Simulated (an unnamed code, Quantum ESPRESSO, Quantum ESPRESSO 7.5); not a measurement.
## The work function of Au(100), 7 layers, level by level

Wanted: work functions and the surface dipole of Au(100), 7 layers at several levels, with their cost.

Method: plane-wave DFT, PBE, GBRV ultrasoft pseudopotentials (geometry and cross-check by the unnamed code with PAW datasets; geometry under PBE), in Quantum ESPRESSO 7.5.

Experimental background.

“Properties of real metallic surfaces: Effects of density functional semilocality and van der Waals nonlocality” (2017, arxiv:1702.08515) quotes from earlier work for Au (clean (100) face, which reconstructs): work function (clean (100) face, which reconstructs) 5.22 eV.

**1. Starting point**

The cell holds 7 atoms: 7 Au. Its edges and angles: a = 2.885 Å, b = 2.885 Å, c = 28.240 Å, α = 90.0°, β = 90.0°, γ = 90.0°. It derives from Au. Vacuum lies along c.

**2. Relaxation with the unnamed code**

A relaxation in the unnamed code fixes the structure of this slab for the runs on it.

Contents of input.yaml:

```yaml
crystal:
  lattice:
    - [2.8849956672, 0.0, 0.0]
    - [0.0, 2.8849956672, 0.0]
    - [0.0, 0.0, 28.24]
  atoms:
    - { symbol: Au, position: [0.0, 0.0, 0.283286119] }
    - { symbol: Au, position: [0.5, 0.5, 0.3555240793] }
    - { symbol: Au, position: [0.0, 0.0, 0.4277620397] }
    - { symbol: Au, position: [0.5, 0.5, 0.5] }
    - { symbol: Au, position: [0.0, 0.0, 0.5722379603] }
    - { symbol: Au, position: [0.5, 0.5, 0.6444759207] }
    - { symbol: Au, position: [0.0, 0.0, 0.716713881] }
kpoints:
  mp_grid: { grid: [8, 8, 1] }
hamiltonian:
  xc: pbe
scf:
  occupations: { method: fermi_dirac, width: 0.1 }
  convergence: { dr2_threshold: 1.0e-08 }
efield:
  axis: 3
  dipole_correction: true
  ramp_position: 0.97
  ramp_width: 0.04
relax:
  f_tol: 0.01
  constraints: [{ sites: [2, 3, 4] }]
output:
  write_potential: true
  write_density: true
  volumetric_format: npy
```

On the command line:

```sh
> dft run input.yaml --threads 4 --pin off --max-ram 8192MiB --backend cpu --events-out ev --progress --plain --runs-dir out
```

Numbers of over 12 decimals in the logs are rounded to 6 here.

Log:

```text
Engine: dft, aarch64-unknown-linux-gnu
Pseudopotentials: kind: paw
Pseudopotential: Au, paw, valence charge 19, recommended cutoff 420 eV (normal), Au.paw
Functional definition: PBE
  parameter kappa = 0.804
  parameter beta = 0.066725
  exchange = pbe_x(kappa = kappa, mu = beta*pi^2/3)
  correlation = pbe_c(beta = beta)
Crystal: 7 atoms, lattice volume = 235.047 Å³
Basis set: ecut = 420 eV, 4571 PW (Γ), exchange–correlation on 40×40×384 points (8 copies of the dense FFT grid, shifted against one another)
Bands: 80, of which v1, the nominal top of the filled ones, is band 67 counted from 1 (66 counted from 0)
Symmetry: 8 space group operations
k-points: 15 of 64
Non-local potential: Au, projectors of the file, l = 0: 3, l = 1: 2, l = 2: 2, l = 3: 1
PAW form: soft (Blöchl's): semilocal exchange-correlation on the pseudo side does not see the compensation charge
PAW one-centre angular grid: Au, 590 points (default); XC on 64 Gauss nodes
Initial density: superposition of atomic densities (neutral atoms: chi_scale 0, normalization atom), corrected by the library's trained network
Initial wavefunctions: pseudopotential atomic-orbital guess
Functional: x = pbe(κ = 0.804, μ = 0.219515), c = pbe(β = 0.066725)
SCF iter   1: F=—  HF=-92044.328745 eV  |F-HF|=—  |Δ(HF+E_count)|=         —  Δρ=4.02e-3  dr2=1.23e0  ethr=1.77e-3  p=-0.000 e·Å  D=-2.29e-4 V/Å  ΔV_dip=0.01 eV  dr2_dipole=4.45e-5  V_vac-E_F(+/−)=4.57/4.57 eV  ⟨swp⟩=7.8  Hψ=4965  notcnv=0  defer=29
efield: sawtooth ramp at fractional position 0.9700 (set: `efield.ramp_position`, or a place that a band, a saddle search or an elastic batch's reference lends), width 0.0400; the density the first Hamiltonian is built on has a dipole p = -0.000 e·Å; the dipole correction subtracts the counter field D = -2.29e-4 V/Å, which shifts the + side's vacuum level by +0.01 eV against the − side's; the planar-averaged density in the ramp window peaks in size at 2.1e-5 e/Å³
preconditioner: auto → LDOS  [metal: Δε(μ)=0.005 eV  Ē_g=9.292 eV  σ=0.100 eV  W_gap=0.01  n_scr=66 (ndim 8)  ℏωp=21.3 eV  f_vac=0.458  D(μ)=2.27/eV (n_scr^D=10)  β→1.0]
SCF iter   2: F=—  HF=-92044.292881 eV  |F-HF|=—  |Δ(HF+E_count)|=   3.59e-2  Δρ=2.34e-3  dr2=9.66e-2  ethr=9.23e-4  p=0.000 e·Å  D=4.17e-5 V/Å  ΔV_dip=-0.00 eV  dr2_dipole=1.22e-6  V_vac-E_F(+/−)=5.22/5.22 eV  ⟨swp⟩=2.0  Hψ=1452  notcnv=0  defer=62
SCF iter   3: F=—  HF=-92044.286303 eV  |F-HF|=—  |Δ(HF+E_count)|=   6.58e-3  Δρ=7.47e-4  dr2=3.22e-3  ethr=7.27e-5  p=-0.000 e·Å  D=-7.77e-6 V/Å  ΔV_dip=0.00 eV  dr2_dipole=3.98e-8  V_vac-E_F(+/−)=5.04/5.04 eV  ⟨swp⟩=2.0  Hψ=1557  notcnv=0  defer=62
SCF iter   4: F=—  HF=-92044.286261 eV  |F-HF|=—  |Δ(HF+E_count)|=   4.21e-5  Δρ=3.23e-4  dr2=4.11e-4  ethr=2.42e-6  p=0.000 e·Å  D=3.38e-6 V/Å  ΔV_dip=-0.00 eV  dr2_dipole=2.96e-9  V_vac-E_F(+/−)=5.08/5.08 eV  ⟨swp⟩=2.9  Hψ=2466  notcnv=0  defer=62
SCF iter   5: F=—  HF=-92044.286198 eV  |F-HF|=—  |Δ(HF+E_count)|=   6.29e-5  Δρ=7.04e-5  dr2=1.32e-5  ethr=3.09e-7  p=0.000 e·Å  D=7.05e-7 V/Å  ΔV_dip=-0.00 eV  dr2_dipole=1.70e-13  V_vac-E_F(+/−)=5.08/5.08 eV  ⟨swp⟩=2.3  Hψ=1715  notcnv=0  defer=62
SCF iter   6: F=—  HF=-92044.286146 eV  |F-HF|=—  |Δ(HF+E_count)|=   5.20e-5  Δρ=2.17e-5  dr2=1.23e-6  ethr=9.94e-9  p=0.000 e·Å  D=1.41e-6 V/Å  ΔV_dip=-0.00 eV  dr2_dipole=3.11e-11  V_vac-E_F(+/−)=5.08/5.08 eV  ⟨swp⟩=3.2  Hψ=2511  notcnv=0  defer=62
SCF iter   7: F=—  HF=-92044.286089 eV  |F-HF|=—  |Δ(HF+E_count)|=   5.74e-5  Δρ=9.42e-6  dr2=2.08e-7  ethr=9.22e-10  p=0.000 e·Å  D=1.48e-6 V/Å  ΔV_dip=-0.00 eV  dr2_dipole=1.39e-13  V_vac-E_F(+/−)=5.08/5.08 eV  ⟨swp⟩=2.1  Hψ=1775  notcnv=0  defer=55
SCF iter   8: F=-92044.286089 eV  HF=-92044.286089 eV  |F-HF|=1.61e-8  |Δ(HF+E_count)|=   5.48e-8  Δρ=2.36e-6  dr2=9.55e-9  ethr=7.52e-12  p=0.000 e·Å  D=1.56e-6 V/Å  ΔV_dip=-0.00 eV  dr2_dipole=1.98e-13  V_vac-E_F(+/−)=5.08/5.08 eV  ⟨swp⟩=9.1  Hψ=9095  notcnv=0
SCF 1 converged in 8 iterations: F = -92044.286089 eV  dr2 = 9.55e-9
  greatest PAW one-centre occupation: 1.000 electrons in one spin orbital (limit 2), on the Au atom at site 2 (counted from 0), in its partial waves of l = 0
relax step   1: F+E_penalty+E_count = -92044.28608865 eV  Δ(F+E_penalty+E_count) = +0.000e0 eV  max|allowed force component| = 3.742e-1 eV/Å  Δτ_max = 0.0000 Å  (8 SCF iters, accepted)
Initial density: handed on by an earlier stage of this run
Initial wavefunctions: those handed on with the density
iter 1 solved again at ethr=1.01e-4 eV; its pass at ethr=3.10e-3 eV (dr2=1.35e-1 eV) is discarded
SCF iter   1: F=—  HF=-92044.409771 eV  |F-HF|=—  |Δ(HF+E_count)|=         —  Δρ=7.18e-3  dr2=1.33e-1  ethr=1.01e-4  p=-0.000 e·Å  D=-1.02e-5 V/Å  ΔV_dip=0.00 eV  dr2_dipole=1.03e-7  V_vac-E_F(+/−)=5.09/5.09 eV  ⟨swp⟩=1.7  Hψ=4903  notcnv=0  defer=53
efield: sawtooth ramp at fractional position 0.9700 (set: `efield.ramp_position`, or a place that a band, a saddle search or an elastic batch's reference lends), width 0.0400; the density the first Hamiltonian is built on has a dipole p = -0.000 e·Å; the dipole correction subtracts the counter field D = -1.02e-5 V/Å, which shifts the + side's vacuum level by +0.00 eV against the − side's; the planar-averaged density in the ramp window peaks in size at 3.0e-5 e/Å³
preconditioner: auto → LDOS  [metal: Δε(μ)=0.208 eV  Ē_g=9.290 eV  σ=0.100 eV  W_gap=0.43  n_scr=66 (ndim 8)  ℏωp=21.3 eV  f_vac=0.445  D(μ)=1.92/eV (n_scr^D=10)  β→1.0]
SCF iter   2: F=—  HF=-92044.427160 eV  |F-HF|=—  |Δ(HF+E_count)|=   1.74e-2  Δρ=5.77e-3  dr2=3.19e-1  ethr=9.97e-5  p=0.000 e·Å  D=1.13e-5 V/Å  ΔV_dip=-0.00 eV  dr2_dipole=5.95e-7  V_vac-E_F(+/−)=4.83/4.83 eV  ⟨swp⟩=2.5  Hψ=2003  notcnv=0  defer=53  recentre
SCF iter   3: F=—  HF=-92044.377941 eV  |F-HF|=—  |Δ(HF+E_count)|=   4.92e-2  Δρ=1.75e-3  dr2=6.80e-3  ethr=9.97e-5  p=0.000 e·Å  D=4.10e-7 V/Å  ΔV_dip=-0.00 eV  dr2_dipole=1.74e-8  V_vac-E_F(+/−)=5.09/5.09 eV  ⟨swp⟩=2.0  Hψ=1916  notcnv=0  defer=53
SCF iter   4: F=—  HF=-92044.376715 eV  |F-HF|=—  |Δ(HF+E_count)|=   1.23e-3  Δρ=5.18e-4  dr2=1.22e-3  ethr=5.11e-6  p=-0.000 e·Å  D=-6.65e-7 V/Å  ΔV_dip=0.00 eV  dr2_dipole=1.02e-9  V_vac-E_F(+/−)=5.08/5.08 eV  ⟨swp⟩=2.8  Hψ=2074  notcnv=0  defer=57
SCF iter   5: F=—  HF=-92044.376438 eV  |F-HF|=—  |Δ(HF+E_count)|=   2.78e-4  Δρ=7.81e-5  dr2=1.26e-5  ethr=9.19e-7  p=-0.000 e·Å  D=-1.85e-6 V/Å  ΔV_dip=0.00 eV  dr2_dipole=4.26e-10  V_vac-E_F(+/−)=5.09/5.09 eV  ⟨swp⟩=2.3  Hψ=1713  notcnv=0  defer=57
SCF iter   6: F=—  HF=-92044.376372 eV  |F-HF|=—  |Δ(HF+E_count)|=   6.62e-5  Δρ=2.82e-5  dr2=1.77e-6  ethr=9.47e-9  p=-0.000 e·Å  D=-3.02e-6 V/Å  ΔV_dip=0.00 eV  dr2_dipole=3.70e-11  V_vac-E_F(+/−)=5.09/5.09 eV  ⟨swp⟩=3.1  Hψ=2414  notcnv=0  defer=57
SCF iter   7: F=—  HF=-92044.376327 eV  |F-HF|=—  |Δ(HF+E_count)|=   4.44e-5  Δρ=6.94e-6  dr2=1.23e-7  ethr=1.33e-9  p=-0.000 e·Å  D=-3.58e-6 V/Å  ΔV_dip=0.00 eV  dr2_dipole=6.75e-15  V_vac-E_F(+/−)=5.09/5.09 eV  ⟨swp⟩=2.1  Hψ=1806  notcnv=0  defer=65
SCF iter   8: F=-92044.376327 eV  HF=-92044.376327 eV  |F-HF|=1.21e-8  |Δ(HF+E_count)|=   7.04e-8  Δρ=2.09e-6  dr2=7.36e-9  ethr=7.52e-12  p=-0.000 e·Å  D=-3.71e-6 V/Å  ΔV_dip=0.00 eV  dr2_dipole=4.67e-15  V_vac-E_F(+/−)=5.09/5.09 eV  ⟨swp⟩=8.3  Hψ=8938  notcnv=0
SCF 2 converged in 8 iterations: F = -92044.376327 eV  dr2 = 7.36e-9
  greatest PAW one-centre occupation: 1.000 electrons in one spin orbital (limit 2), on the Au atom at site 5 (counted from 0), in its partial waves of l = 0
relax step   2: F+E_penalty+E_count = -92044.37632740 eV  Δ(F+E_penalty+E_count) = -9.024e-2 eV  max|allowed force component| = 1.472e-2 eV/Å  Δτ_max = 0.1957 Å  (8 SCF iters, accepted)
SCF iter   1: F=—  HF=-92044.376765 eV  |F-HF|=—  |Δ(HF+E_count)|=         —  Δρ=4.16e-4  dr2=4.75e-4  ethr=3.26e-6  p=-0.000 e·Å  D=-3.08e-6 V/Å  ΔV_dip=0.00 eV  dr2_dipole=2.34e-10  V_vac-E_F(+/−)=5.09/5.09 eV  ⟨swp⟩=3.3  Hψ=2657  notcnv=0  defer=68
efield: sawtooth ramp at fractional position 0.9700 (set: `efield.ramp_position`, or a place that a band, a saddle search or an elastic batch's reference lends), width 0.0400; the density the first Hamiltonian is built on has a dipole p = -0.000 e·Å; the dipole correction subtracts the counter field D = -3.08e-6 V/Å, which shifts the + side's vacuum level by +0.00 eV against the − side's; the planar-averaged density in the ramp window peaks in size at 2.7e-5 e/Å³
preconditioner: auto → LDOS  [metal: Δε(μ)=0.196 eV  Ē_g=9.279 eV  σ=0.100 eV  W_gap=0.41  n_scr=66 (ndim 8)  ℏωp=21.3 eV  f_vac=0.443  D(μ)=1.92/eV (n_scr^D=10)  β→1.0]
SCF iter   2: F=—  HF=-92044.376841 eV  |F-HF|=—  |Δ(HF+E_count)|=   7.64e-5  Δρ=3.67e-4  dr2=1.18e-3  ethr=3.57e-7  p=-0.000 e·Å  D=-3.91e-6 V/Å  ΔV_dip=0.00 eV  dr2_dipole=3.31e-10  V_vac-E_F(+/−)=5.07/5.07 eV  ⟨swp⟩=3.0  Hψ=2271  notcnv=0  defer=68  recentre
SCF iter   3: F=—  HF=-92044.376664 eV  |F-HF|=—  |Δ(HF+E_count)|=   1.78e-4  Δρ=1.07e-4  dr2=2.63e-5  ethr=3.57e-7  p=-0.000 e·Å  D=-3.40e-6 V/Å  ΔV_dip=0.00 eV  dr2_dipole=1.79e-11  V_vac-E_F(+/−)=5.09/5.09 eV  ⟨swp⟩=2.1  Hψ=1811  notcnv=0  defer=68
SCF iter   4: F=—  HF=-92044.376609 eV  |F-HF|=—  |Δ(HF+E_count)|=   5.47e-5  Δρ=3.14e-5  dr2=4.73e-6  ethr=1.98e-8  p=-0.000 e·Å  D=-3.38e-6 V/Å  ΔV_dip=0.00 eV  dr2_dipole=1.77e-14  V_vac-E_F(+/−)=5.09/5.09 eV  ⟨swp⟩=3.0  Hψ=2103  notcnv=0  defer=68
SCF iter   5: F=—  HF=-92044.376576 eV  |F-HF|=—  |Δ(HF+E_count)|=   3.29e-5  Δρ=5.92e-6  dr2=1.01e-7  ethr=3.56e-9  p=-0.000 e·Å  D=-3.41e-6 V/Å  ΔV_dip=0.00 eV  dr2_dipole=3.42e-13  V_vac-E_F(+/−)=5.09/5.09 eV  ⟨swp⟩=2.1  Hψ=1668  notcnv=0  defer=68
SCF iter   6: F=—  HF=-92044.376576 eV  |F-HF|=—  |Δ(HF+E_count)|=   1.80e-9  Δρ=2.11e-6  dr2=1.01e-8  ethr=7.61e-11  p=-0.000 e·Å  D=-3.40e-6 V/Å  ΔV_dip=0.00 eV  dr2_dipole=1.83e-13  V_vac-E_F(+/−)=5.09/5.09 eV  ⟨swp⟩=2.5  Hψ=2093  notcnv=0  defer=68
SCF iter   7: F=-92044.376576 eV  HF=-92044.376576 eV  |F-HF|=8.73e-11  |Δ(HF+E_count)|=   1.03e-8  Δρ=6.03e-7  dr2=1.04e-9  ethr=7.52e-12  p=-0.000 e·Å  D=-3.40e-6 V/Å  ΔV_dip=0.00 eV  dr2_dipole=8.25e-14  V_vac-E_F(+/−)=5.09/5.09 eV  ⟨swp⟩=9.7  Hψ=7701  notcnv=0
SCF 3 converged in 7 iterations: F = -92044.376576 eV  dr2 = 1.04e-9
  greatest PAW one-centre occupation: 1.000 electrons in one spin orbital (limit 2), on the Au atom at site 1 (counted from 0), in its partial waves of l = 0
relax step   3: F+E_penalty+E_count = -92044.37657609 eV  Δ(F+E_penalty+E_count) = -2.487e-4 eV  max|allowed force component| = 4.358e-4 eV/Å  Δτ_max = 0.0108 Å  (7 SCF iters, accepted)
NSCF: frozen V_eff on 15 k-points
the band table was solved once a step of the walk had ended and its energy, with any forces and stress, was formed, with the checks that follow a solve (5862 applications of the Hamiltonian). They found nothing against the state; the energy, forces and stress were not computed again (output.eigenvalues in the input reference)
WARN: The output density's exchange-correlation potential varies sharply where the density is thin. Do not read a vacuum level from v_tot or v_xc, or from such a field of the output density. On a cell that repeats whose density bears no net charge and no dipole along the vacuum's axis use v_es (v_loc + v_h of the components); under efield.dipole_correction with no amplitude use v_es + v_field, which holds any externa [...]
SCF converged after 7 iterations
Free energy (F): -92044.376576 eV
Harris-Foulkes:  -92044.376576 eV  (|F-HF|=8.73e-11)
Internal energy: -92044.312325 eV  (E = F + TS)
E sigma→0 (E₀):  -92044.344450 eV
Entropy (-TS):   -0.064252 eV (-9.179 meV/atom)
Fermi energy:    7.936796 eV
Dipole field:    D = -0.000003 V/Å  (p = -0.000004 e·Å, saw-weighted, corrected)
Work function:   Φ+ = 5.0917 eV   Φ− = 5.0916 eV
Levels:          The Fermi level and band energies are counted from a zero that moves with the ramp; work functions are not
--- Per-component energies (eV) ---
  E_band       = -3104.857999
  E_kinetic    = 4230.763986
  E_local      = -223090.584766  (includes V_loc(G=0)·N_el)
  E_nonlocal   = 520.814155
  E_hartree    = 109844.579749
  E_xc         = -1593.062185
  E_vxc        = -1922.356911  (∫ρ·V_xc dr)
  E_paw        = -67947.957345  (= ΣΔE_a)
  E_vpaw       = -2532.660456  (= ΣTr[D̂ρ^β])
  E_aug_tail   = 0.010097  (compensation charges beyond the density's cutoff)
  E_efield     = 0.000000  (sawtooth field / dipole correction)
  E_vefield    = 0.000114  (∫n·V_field dr)
  E_ewald      = 85991.123984
  E_smearing   = -0.064252  (= −TS)
  E_closure    = -0.000000  (closes the sum)
  Σ components = -92044.376576   (vs F -92044.376576, Δ=0.00e0)
--- Forces (eV/Å), atoms counted from 1 ---
  atom   1  Au    -0.00000000    -0.00000000    -0.00043585
  atom   2  Au    -0.00000000    -0.00000000    -0.00031859
  atom   3  Au    -0.00000000    -0.00000000    -0.47492204
  atom   4  Au    -0.00000000     0.00000000    -0.00000014
  atom   5  Au     0.00000000    -0.00000000     0.47492197
  atom   6  Au     0.00000000     0.00000000     0.00031885
  atom   7  Au     0.00000000     0.00000000     0.00043564
  max |Σ_I F_I| component: 1.54e-7 eV/Å
--- Band table (eV; the first three rows and the last of 15) ---
  k-point 0: bands = [... 63 lower, 5.9381, 6.0550, 6.0617, 6.1814, 6.1814, 6.3219, 8.1562, 8.9797, ... 9 higher]
  k-point 1: bands = [... 63 lower, 5.8812, 5.8923, 6.0463, 6.0796, 6.1662, 7.2977, 8.8937, 9.9595, ... 9 higher]
  k-point 2: bands = [... 63 lower, 5.8150, 5.9555, 5.9929, 6.0515, 6.9671, 8.5146, 10.2419, 11.8463, ... 9 higher]
  k-point 14: bands = [... 63 lower, 9.6413, 9.6413, 10.9596, 10.9596, 12.2819, 12.2819, 12.8723, 12.8772, ... 9 higher]
--- Relaxed structure (3 steps of the walk, 3 accepted, 0 SCFs on fresh bases) ---
  F+E_penalty+E_count = -92044.37657609 eV   max|allowed force component| = 4.358e-4 eV/Å
  atoms:
    - { symbol: Au, position: [-1.3904161391939442e-17, 0.0, 0.275975] }
    - { symbol: Au, position: [0.5, 0.5, 0.351223] }
    - { symbol: Au, position: [0.0, 0.0, 0.427762] }
    - { symbol: Au, position: [0.5, 0.5, 0.500000] }
    - { symbol: Au, position: [0.0, 0.0, 0.572238] }
    - { symbol: Au, position: [0.5, 0.5, 0.648777] }
    - { symbol: Au, position: [1.390415633609841e-17, 0.0, 0.724025] }
```

Elapsed: 20 s, on 4 threads of Arm Neoverse V1, shared host; peak memory 0.74 GiB.

Relaxation path:

| step | energy less that of the first step (eV) | largest force component (eV/Å) |
| --- | --- | --- |
| 1 | 0.0000 | 0.3742 |
| 2 | -0.0902 | 0.0147 |
| 3 | -0.0905 | 0.0004 |

The atoms that moved most (Å):

| atom | dx | dy | dz | length |
| --- | --- | --- | --- | --- |
| Au1 | 0.000 | 0.000 | -0.206 | 0.206 |
| Au7 | 0.000 | 0.000 | 0.206 | 0.206 |
| Au2 | 0.000 | 0.000 | -0.121 | 0.121 |
| Au6 | 0.000 | 0.000 | 0.121 | 0.121 |

The relaxed structure:

```cif
data_structure
_symmetry_space_group_name_H-M 'P 1'
_symmetry_Int_Tables_number 1
_cell_length_a 2.8850
_cell_length_b 2.8850
_cell_length_c 28.2400
_cell_angle_alpha 90.000
_cell_angle_beta 90.000
_cell_angle_gamma 90.000
_cell_volume 235.05
loop_
_atom_site_label
_atom_site_type_symbol
_atom_site_fract_x
_atom_site_fract_y
_atom_site_fract_z
_atom_site_occupancy
Au1 Au 0.00000 0.00000 0.27598 1
Au2 Au 0.50000 0.50000 0.35122 1
Au3 Au 0.00000 0.00000 0.42776 1
Au4 Au 0.50000 0.50000 0.50000 1
Au5 Au 0.00000 0.00000 0.57224 1
Au6 Au 0.50000 0.50000 0.64878 1
Au7 Au 0.00000 0.00000 0.72402 1
```

The relaxation lowers the energy by 13 meV an atom. Held were the atoms numbered 3, 4 and 5; the forces quoted are those on the free ones.

Read from the output:

```
free energy                     : -92044.3766 eV
energy at zero smearing         : -92044.3445 eV
smearing term TS                : 0.06425 eV
Fermi energy                    : 7.937 eV
symmetry operations             : 8
work function of the upper face : 5.092 eV
work function of the lower face : 5.092 eV
dipole along the normal         : -3.95e-6 e·Å
```

(Continued in part 2 of 6.)

[Logs are printed without paths, hosts, clocks, repeated set-up lines and the standing remarks that a program may print on its own settings, such as how far it seeks lower states.]

[Hosts, paths, dates, database ids (printed as entryN), source tags and the programs' standing remarks are cut or masked in the printed files.]

[Maps of the electrostatic potential energy from the unnamed code leave out the sawtooth potential of an applied field or a dipole correction, so their vacuum need not be flat; planar profiles and work functions include it.]
